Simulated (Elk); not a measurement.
**Ni3Sn2S2: which magnetic order is lowest**

A self-consistent run ends on one state, which hangs on the start. Several orders of Ni3Sn2S2 are started in Elk and their energies compared.

Program: Elk 11.2.3 (patched build). Level of theory: PBEsol; all-electron APW+lo, Dirac cores, scalar-relativistic bands. Results are calculated unless marked as measured.

Report form: the programs' logs are mostly left out.

**1. Set-up**

The structure is trigonal, space group R-3m (No. 166). Conventional cell: a = 5.459 Å, b = 5.459 Å, c = 13.169 Å, α = 90.00°, β = 90.00°, γ = 120.00°. Nearest to Ni lie 2 S at 2.22 Å. Nearest to Sn lie 6 Ni at 2.70 Å and 6 S at 3.22 Å. Sn has 6 Ni at 2.73 Å and 2 S at 2.83 Å nearest. Nearest to S lie 3 Ni at 2.22 Å and 4 Sn at 2.83 to 3.22 Å. Farther neighbours and most contacts between anions are not listed.

**2. Start 1: ferro +++**

The parallel start comes first: it fits the smallest cell, keeps the most symmetry and shows whether parallel moments form.

The last three numbers of an atom's line are a seed field in its sphere. It points against the wanted moment and shrinks by the factor reducebf each loop.

The input, elk.in:

```
tasks
  0

xctype
  22

reducebf
  0.5

epsengy
  1e-05

maxscl
  100

rgkmax
  7.0

nempty
  8

swidth
  0.003

lmaxi
  3

spinpol
  .true.

sppath
  './'

avec
  5.15843066133 2.97822133083 8.29502069205
  -5.15843066133 2.97822133083 8.29502069205
  0.00000000000 -5.95644266185 8.29502069205

atoms
  3
  'Ni.in'
  3
  0.0000000000 0.5000000000 0.5000000000   0.000000 0.000000 -0.050000
  0.5000000000 0.0000000000 0.5000000000   0.000000 0.000000 -0.050000
  0.5000000000 0.5000000000 0.0000000000   0.000000 0.000000 -0.050000
  'Sn.in'
  2
  0.5000000000 0.5000000000 0.5000000000   0.000000 0.000000 0.000000
  0.0000000000 0.0000000000 0.0000000000   0.000000 0.000000 0.000000
  'S.in'
  2
  0.2150000000 0.2150000000 0.2150000000   0.000000 0.000000 0.000000
  0.7850000000 0.7850000000 0.7850000000   0.000000 0.000000 0.000000

ngridk
  6 6 6
```

The run is started by

```console
> OMP_NUM_THREADS=4 elk
```

The job ended after 13 min (4 threads of Arm Neoverse V2, shared host; peak memory 0.72 GiB; 49 min of CPU time).

The moments died away, and this build then starts once more from a stronger push, within the same count of loops. That gave no lower state.

The spin moment in the muffin-tin sphere vanishes on all atoms.

This step gave:

```yaml
final_state: non-magnetic
```

After 40 cycles the seed has died away: no moment is left.

**3. Order 2, typed as ferri ++-**

An opposed order shows whether the pairs that it reverses prefer unlike signs.

Changes to elk.in since step 2:

```diff
@@ -44,3 +44,3 @@
   0.5000000000 0.0000000000 0.5000000000   0.000000 0.000000 -0.050000
-  0.5000000000 0.5000000000 0.0000000000   0.000000 0.000000 -0.050000
+  0.5000000000 0.5000000000 0.0000000000   0.000000 0.000000 0.050000
   'Sn.in'
```

The run is started by

```console
> OMP_NUM_THREADS=4 elk
```

Run time: 30 min. Hardware: 4 threads; peak memory 0.75 GiB; 1.9 h of CPU time.

The moments died away, and this build then starts once more from a stronger push, within the same count of loops. That gave no lower state.

The spin moment in the muffin-tin sphere vanishes on all atoms.

Numbers from this step:

* final state: non-magnetic

It ends in the same state without moments as the first start; the 0.024 meV between them is numerical noise.

**4. Run 3 (no spin polarisation)**

A run without seeds gives the energy of the state without moments.

Changes to elk.in since step 3:

```diff
@@ -5,5 +5,2 @@
   22
-
-reducebf
-  0.5
 
@@ -27,5 +24,2 @@
 
-spinpol
-  .true.
-
 sppath
@@ -42,5 +36,5 @@
   3
-  0.0000000000 0.5000000000 0.5000000000   0.000000 0.000000 -0.050000
-  0.5000000000 0.0000000000 0.5000000000   0.000000 0.000000 -0.050000
-  0.5000000000 0.5000000000 0.0000000000   0.000000 0.000000 0.050000
+  0.0000000000 0.5000000000 0.5000000000   0.000000 0.000000 0.000000
+  0.5000000000 0.0000000000 0.5000000000   0.000000 0.000000 0.000000
+  0.5000000000 0.5000000000 0.0000000000   0.000000 0.000000 0.000000
   'Sn.in'
```

The run is started by

```console
> OMP_NUM_THREADS=4 elk
```

The job ended after 49 s (4 threads; peak memory 0.29 GiB).

Read from the output:

- density of states at the Fermi level: 3.645 states/eV/cell
- final state: non-magnetic (no spin polarisation)

It ends in the same state without moments as the first start; the 6.7e-4 meV between them is numerical noise.

**5. Ranking**

These are free energies at a smearing of 0.0816 eV, so its entropy term is in the differences. They are divided by the number of seeded atoms, so that cells of unlike size compare.

Orders:

| start | final state | typed order kept | energy over the lowest (meV a seeded atom) | largest sphere moment (μB) | net moment (μB a primitive cell) | DOS at the Fermi level (states/eV a primitive cell) | mesh matched | CPU time (s) |
| --- | --- | --- | --- | --- | --- | --- | --- | --- |
| ferro +++ | non-magnetic | no | 0.0244 | 0 | 0 | 3.645 | yes | 2946 |
| ferri ++- | non-magnetic | no | 0 | 0 | 0 | 3.645 | yes | 7007 |
| no spin polarisation | non-magnetic | - | 0.02373 | 0 | 0 | 3.645 | yes | 186.4 |

**6. What came out**

```
lowest state found  : non-magnetic (typed ferro +++)
largest site moment : 0 μB
```

The lowest state carries no moment above 0.15 μB, and no start kept one. Only 3 starts are shown; other collinear patterns, canted and longer-period orders are not. With a GGA and lmaxo under 10 this build's totals carry angular errors that reach some ten meV an atom in oxides, so smaller differences are in doubt.

[Logs and program files are shortened in this print: banners, set-up blocks, solver, clock and traceback lines can be left out without a mark of their own.]

[Logs are printed without paths, hosts, clocks, repeated set-up lines and the standing remarks that a program may print on its own settings, such as how far it seeks lower states.]

[Hosts, paths, dates, database ids (printed as entryN), source tags and the programs' standing remarks are cut or masked in the printed files.]

[Where a cell is said to come from a database of computed structures, the database is the Materials Project.]
